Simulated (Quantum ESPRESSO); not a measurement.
# CaO (Fm-3m): phonons against volume

Aim: how the vibrations of CaO shift with volume, and the expansion that follows.

What experiment has found for this phase:
- heat capacity C_P per formula unit 42.2 J/mol/K and bulk modulus 113 GPa near room temperature (given in “High-Throughput Prediction of Finite-Temperature Properties using the Quasi-Harmonic Approximation”, 2016, arXiv:1603.06924)

Method: DFT LDA, scalar-relativistic, plane waves, GBRV ultrasoft pseudopotentials, in Quantum ESPRESSO 7.5.

## 1. Starting point

The structure is cubic, space group Fm-3m (No. 225). Conventional cell: a = 4.813 Å, b = 4.813 Å, c = 4.813 Å, α = 90.00°, β = 90.00°, γ = 90.00°. Nearest to Ca lie 6 O at 2.41 Å. O has 6 Ca at 2.41 Å nearest. Farther neighbours and most contacts between anions are not listed.

## 2. A first coarse run

A cheap single point shows whether the cell is a metal or an insulator and how far it is from rest; that sets the k-mesh and the occupations of what follows.

probe.in reads:

```
&control
   calculation = 'scf'
   prefix = 'x'
   outdir = './tmp'
   pseudo_dir = './pseudo'
   tprnfor = .true.
   tstress = .true.
   verbosity = 'high'
/
&system
   ibrav = 0
   nat = 2
   ntyp = 2
   ecutwfc = 45.0
   ecutrho = 270.0
   occupations = 'smearing'
   smearing = 'gaussian'
   degauss = 0.01
/
&electrons
   conv_thr = 1.0d-07
   mixing_beta = 0.7
   electron_maxstep = 100
/
ATOMIC_SPECIES
 Ca     40.0780  Ca.upf
 O      15.9990  O.upf
CELL_PARAMETERS angstrom
     0.000000000    2.406500000    2.406500000
     2.406500000    0.000000000    2.406500000
     2.406500000    2.406500000    0.000000000
ATOMIC_POSITIONS crystal
 Ca     0.000000000   0.000000000   0.000000000
 O      0.500000000   0.500000000   0.500000000
K_POINTS automatic
 6 6 6 0 0 0
```

Command:

```bash
> OMP_NUM_THREADS=1 mpirun -n 8 pw.x -nk 8 -in probe.in > probe.out
```

The log of the run:

```text
Program PWSCF v.7.5

     This program is part of the open-source Quantum ESPRESSO suite
     for quantum simulation of materials; please cite
         "P. Giannozzi et al., J. Phys.:Condens. Matter 21 395502 (2009);
         "P. Giannozzi et al., J. Phys.:Condens. Matter 29 465901 (2017);
         "P. Giannozzi et al., J. Chem. Phys. 152 154105 (2020);
     in publications or presentations arising from this work. More details at

     Message from routine setup:
     using ibrav=0 with symmetry is DISCOURAGED, use correct ibrav instead

     G-vector sticks info
     --------------------
     sticks:   dense  smooth     PW     G-vecs:    dense   smooth      PW
     Sum         769     511    163                14163     7727    1411

     Using Slab Decomposition

     bravais-lattice index     =            0
     lattice parameter (alat)  =       6.4313  a.u.
     unit-cell volume          =     188.0980 (a.u.)^3
     number of atoms/cell      =            2
     number of atomic types    =            2
     number of electrons       =        16.00
     number of Kohn-Sham states=           12
     kinetic-energy cutoff     =      45.0000  Ry
     charge density cutoff     =     270.0000  Ry
     scf convergence threshold =      1.0E-07
     mixing beta               =       0.7000
     number of iterations used =            8  plain     mixing
     Exchange-correlation= SLA  PZ   NOGX NOGC
                           (   1   1   0   0   0   0   0)

     celldm(1)=   6.431314  celldm(2)=   0.000000  celldm(3)=   0.000000
     celldm(4)=   0.000000  celldm(5)=   0.000000  celldm(6)=   0.000000

     crystal axes: (cart. coord. in units of alat)
               a(1) = (   0.000000   0.707107   0.707107 )
               a(2) = (   0.707107   0.000000   0.707107 )
               a(3) = (   0.707107   0.707107   0.000000 )

     reciprocal axes: (cart. coord. in units 2 pi/alat)
               b(1) = ( -0.707107  0.707107  0.707107 )
               b(2) = (  0.707107 -0.707107  0.707107 )
               b(3) = (  0.707107  0.707107 -0.707107 )

     PseudoPot. # 1 for Ca read from file:
     ./pseudo/Ca.upf
     Pseudo is Ultrasoft + core correction, Zval = 10.0
     Using radial grid of  845 points,  6 beta functions with:
                l(1) =   0
                l(2) =   0
                l(3) =   1
                l(4) =   1
                l(5) =   2
                l(6) =   2
     Q(r) pseudized with  8 coefficients,  rinner =    1.500   1.500   1.500
                                                       1.500   1.500

     PseudoPot. # 2 for O  read from file:
     ./pseudo/O.upf
     Pseudo is Ultrasoft + core correction, Zval =  6.0
     Using radial grid of  737 points,  5 beta functions with:
                l(1) =   0
                l(2) =   0
                l(3) =   1
                l(4) =   1
                l(5) =   2
     Q(r) pseudized with  8 coefficients,  rinner =    0.900   0.900   0.900
                                                       0.900   0.900

     atomic species   valence    mass     pseudopotential
     Ca               10.00    40.07800     Ca( 1.00)
     O                 6.00    15.99900     O ( 1.00)

     48 Sym. Ops., with inversion, found

                                    s                        frac. trans.

      isym =  1     identity

 cryst.   s( 1) = (     1          0          0      )
                  (     0          1          0      )
                  (     0          0          1      )

 cart.    s( 1) = (  1.0000000 -0.0000000  0.0000000 )
                  ( -0.0000000  1.0000000  0.0000000 )
                  ( -0.0000000  0.0000000  1.0000000 )

      isym =  2     180 deg rotation - cart. axis [0,0,1]

 cryst.   s( 2) = (     0          1         -1      )
                  (     1          0         -1      )
                  (     0          0         -1      )

 cart.    s( 2) = ( -1.0000000  0.0000000  0.0000000 )
                  (  0.0000000 -1.0000000  0.0000000 )
                  (  0.0000000 -0.0000000  1.0000000 )

      isym =  3     180 deg rotation - cart. axis [0,1,0]

 cryst.   s( 3) = (     0         -1          1      )
                  (     0         -1          0      )
                  (     1         -1          0      )

 cart.    s( 3) = ( -1.0000000 -0.0000000 -0.0000000 )
                  (  0.0000000  1.0000000 -0.0000000 )
                  (  0.0000000  0.0000000 -1.0000000 )

      isym =  4     180 deg rotation - cart. axis [1,0,0]

 cryst.   s( 4) = (    -1          0          0      )
                  (    -1          0          1      )
                  (    -1          1          0      )

 cart.    s( 4) = (  1.0000000  0.0000000 -0.0000000 )
                  ( -0.0000000 -1.0000000 -0.0000000 )
                  ( -0.0000000 -0.0000000 -1.0000000 )

      isym =  5     180 deg rotation - cart. axis [1,1,0]

 cryst.   s( 5) = (    -1          0          1      )
[...]
cart.    s( 5) = ( -0.0000000  1.0000000 -0.0000000 )
[...]
isym =  6     180 deg rotation - cart. axis [1,-1,0]

 cryst.   s( 6) = (     0         -1          0      )
[...]
cart.    s( 6) = (  0.0000000 -1.0000000 -0.0000000 )
[...]
isym =  7      90 deg rotation - cart. axis [0,0,-1]

 cryst.   s( 7) = (     0          1          0      )
[...]
cart.    s( 7) = (  0.0000000  1.0000000  0.0000000 )
[...]
isym =  8      90 deg rotation - cart. axis [0,0,1]

 cryst.   s( 8) = (     1          0         -1      )
[...]
cart.    s( 8) = ( -0.0000000 -1.0000000  0.0000000 )
[...]
isym =  9     180 deg rotation - cart. axis [1,0,1]

 cryst.   s( 9) = (    -1          1          0      )
[...]
cart.    s( 9) = (  0.0000000  0.0000000  1.0000000 )
[...]
isym = 10     180 deg rotation - cart. axis [-1,0,1]

 cryst.   s(10) = (     0          0         -1      )
[...]
cart.    s(10) = ( -0.0000000  0.0000000 -1.0000000 )
[...]
isym = 11      90 deg rotation - cart. axis [0,1,0]

 cryst.   s(11) = (     0          0          1      )
[...]
cart.    s(11) = ( -0.0000000 -0.0000000  1.0000000 )
[...]
isym = 12      90 deg rotation - cart. axis [0,-1,0]

 cryst.   s(12) = (     1         -1          0      )
[...]
cart.    s(12) = (  0.0000000 -0.0000000 -1.0000000 )
[...]
14.2815  15.6121  15.6283  15.6283

     occupation numbers
     1.0000   1.0000   1.0000   1.0000   1.0000   1.0000   1.0000   1.0000
     0.0000   0.0000   0.0000   0.0000

          k = 0.2357 0.0000-0.0000 (   950 PWs)   bands (ev):

   -29.7834 -11.1525 -10.8766 -10.8766  -7.4425   6.0976   7.1368   7.1368
    12.5777  13.0088  14.4228  14.4228

     occupation numbers
     1.0000   1.0000   1.0000   1.0000   1.0000   1.0000   1.0000   1.0000
     0.0000   0.0000   0.0000   0.0000

          k = 0.3536 0.1179-0.1179 (   953 PWs)   bands (ev):

   -29.7389 -11.5157 -10.9203 -10.9165  -7.1103   5.4737   6.5965   6.7709
    12.4949  14.3596  15.2780  15.3945

     occupation numbers
     1.0000   1.0000   1.0000   1.0000   1.0000   1.0000   1.0000   1.0000
     0.0000   0.0000   0.0000   0.0000

          k =-0.2357-0.4714 0.4714 (   958 PWs)   bands (ev):

   -29.7027 -11.7893 -10.9854 -10.9189  -6.8335   5.0757   6.1453   6.3138
    13.4917  14.8076  15.8820  16.3017

     occupation numbers
     1.0000   1.0000   1.0000   1.0000   1.0000   1.0000   1.0000   1.0000
     0.0000   0.0000   0.0000   0.0000

          k =-0.1179-0.3536 0.3536 (   961 PWs)   bands (ev):

   -29.7116 -11.7441 -11.0193 -10.8739  -6.8332   5.0799   6.1883   6.3627
    13.8417  14.6042  15.2303  15.8991

     occupation numbers
     1.0000   1.0000   1.0000   1.0000   1.0000   1.0000   1.0000   1.0000
     0.0000   0.0000   0.0000   0.0000

          k = 0.0000-0.2357 0.2357 (   949 PWs)   bands (ev):

[...]
occupation numbers
[...]
k = 0.4714 0.0000-0.0000 (   962 PWs)   bands (ev):

[...]
occupation numbers
[...]
k =-0.1179-0.5893 0.5893 (   966 PWs)   bands (ev):

[...]
occupation numbers
[...]
k =-0.0000-0.4714 0.4714 (   961 PWs)   bands (ev):

[...]
occupation numbers
[...]
k =-0.7071 0.0000 0.0000 (   982 PWs)   bands (ev):

   -29.6784 -11.4452 -11.0544 -11.0544  -7.5862   6.0097   6.9483   6.9483
    10.8158  15.3337  16.2001  16.8533

     occupation numbers
     1.0000   1.0000   1.0000   1.0000   1.0000   1.0000   1.0000   1.0000
     0.0000   0.0000   0.0000   0.0000

          k =-0.2357-0.4714 0.7071 (   958 PWs)   bands (ev):

   -29.7035 -11.5734 -11.0851 -10.9557  -7.0669   5.4591   6.3461   6.5668
    12.6030  14.7670  15.7410  15.9694

     occupation numbers
     1.0000   1.0000   1.0000   1.0000   1.0000   1.0000   1.0000   1.0000
     0.0000   0.0000   0.0000   0.0000

          k =-0.1179-0.3536 0.5893 (   952 PWs)   bands (ev):

   -29.6857 -11.5708 -11.1602 -11.0174  -7.0438   5.5733   6.2190   6.3090
    13.7439  13.7563  15.9696  16.3929

     occupation numbers
     1.0000   1.0000   1.0000   1.0000   1.0000   1.0000   1.0000   1.0000
     0.0000   0.0000   0.0000   0.0000

          k =-0.7071 0.2357 0.0000 (   956 PWs)   bands (ev):

   -29.6776 -11.3494 -11.2049 -11.1540  -7.2885   6.0983   6.2393   6.5028
    12.2211  14.8974  15.6405  17.0097

     occupation numbers
     1.0000   1.0000   1.0000   1.0000   1.0000   1.0000   1.0000   1.0000
     0.0000   0.0000   0.0000   0.0000

     the Fermi energy is     9.0797 ev

!    total energy              =    -107.50947748 Ry
     estimated scf accuracy    <       0.00000003 Ry
     smearing contrib. (-TS)   =      -0.00000000 Ry
     internal energy E=F+TS    =    -107.50947748 Ry

     The total energy is F=E-TS. E is the sum of the following terms:
     one-electron contribution =     -26.27091450 Ry
     hartree contribution      =      20.78121011 Ry
     xc contribution           =     -19.08538032 Ry
     ewald contribution        =     -82.93439277 Ry

     convergence has been achieved in   7 iterations

     Forces acting on atoms (cartesian axes, Ry/au):

     atom    1 type  1   force =     0.00000000    0.00000000   -0.00000000
     atom    2 type  2   force =     0.00000000    0.00000000   -0.00000000
     The non-local contrib.  to forces
     atom    1 type  1   force =    -0.00000000    0.00000000    0.00000000
     atom    2 type  2   force =     0.00000000    0.00000000   -0.00000000
     The ionic contribution  to forces
     atom    1 type  1   force =     0.00000000    0.00000000    0.00000000
     atom    2 type  2   force =     0.00000000   -0.00000000    0.00000000
     The local contribution  to forces
     atom    1 type  1   force =    -0.00000000    0.00000000   -0.00000000
     atom    2 type  2   force =    -0.00000000   -0.00000000   -0.00000000
     The core correction contribution to forces
     atom    1 type  1   force =    -0.00000000   -0.00000000    0.00000000
     atom    2 type  2   force =    -0.00000000   -0.00000000   -0.00000000
     The Hubbard contrib.    to forces
     atom    1 type  1   force =     0.00000000    0.00000000    0.00000000
     atom    2 type  2   force =     0.00000000    0.00000000    0.00000000
     The SCF correction term to forces
     atom    1 type  1   force =    -0.00000000    0.00000000    0.00000000
     atom    2 type  2   force =     0.00000000   -0.00000000   -0.00000000

     Total force =     0.000000     Total SCF correction =     0.000000

     Computing stress (Cartesian axis) and pressure

          total   stress  (Ry/bohr**3)                   (kbar)     P=      -72.92
  -0.00049568   0.00000000   0.00000000          -72.92        0.00        0.00
   0.00000000  -0.00049568  -0.00000000            0.00      -72.92       -0.00
   0.00000000  -0.00000000  -0.00049568            0.00       -0.00      -72.92

     kinetic stress (kbar)  18403.15     -0.00     -0.00
                               -0.00  18403.15     -0.00
                               -0.00     -0.00  18403.15

     local   stress (kbar)  -1932.33     -0.00      0.00
                               -0.00  -1932.33      0.00
                                0.00      0.00  -1932.33

     nonloc. stress (kbar)   4205.70      0.00      0.00
                                0.00   4205.70      0.00
                                0.00      0.00   4205.70

     hartree stress (kbar)   5417.43      0.00      0.00
                                0.00   5417.43      0.00
                                0.00      0.00   5417.43

     exc-cor stress (kbar)  -2993.32      0.00      0.00
                                0.00  -2993.32      0.00
                                0.00      0.00  -2993.32

     corecor stress (kbar)  -1553.49     -0.00     -0.00
                               -0.00  -1553.49     -0.00
                               -0.00     -0.00  -1553.49

     ewald   stress (kbar) -21620.06      0.00      0.00
                                0.00 -21620.06      0.00
                                0.00      0.00 -21620.06

     hubbard stress (kbar)      0.00      0.00      0.00
                                0.00      0.00      0.00
                                0.00      0.00      0.00

     DFT-D   stress (kbar)      0.00      0.00      0.00
[...]
XDM     stress (kbar)      0.00      0.00      0.00
[...]
dft-nl  stress (kbar)      0.00      0.00      0.00
                                0.00      0.00      0.00
                                0.00      0.00      0.00

     TS-vdW  stress (kbar)      0.00      0.00      0.00
                                0.00      0.00      0.00
                                0.00      0.00      0.00

     MDB     stress (kbar)      0.00      0.00      0.00
                                0.00      0.00      0.00
                                0.00      0.00      0.00

     3D-RISM stress (kbar)      0.00      0.00      0.00
                                0.00      0.00      0.00
                                0.00      0.00      0.00

     Writing all to output data dir ./tmp/x.save/ :
     XML data file, charge density, pseudopotentials, collected wavefunctions

   JOB DONE.
```

The job ended after 1.6 s (8 MPI ranks of Arm Neoverse V1, shared host; 11 s of CPU time).

A gap read on the k-mesh alone can miss the band edges.

Numbers from this step:

- volume per atom: 13.94 Å³
- pressure: -7.292 GPa
- gap on the k-mesh: 3.490 eV

The start is under -7.3 GPa at this level and looks like an insulator or semiconductor on this mesh.

[end of part 1 of 8]

[Logs are printed without paths, hosts, clocks, repeated set-up lines and the standing remarks that a program may print on its own settings, such as how far it seeks lower states.]

[Hosts, paths, dates, database ids (printed as entryN), source tags and the programs' standing remarks are cut or masked in the printed files.]

[A step with changed settings may run another functional than the one named; its input shows which.]

[Pressures of single members of a volume series are the stress at the run's cutoff; with an incomplete basis they can lie off −dE/dV of the same runs, and they are not shown converged.]
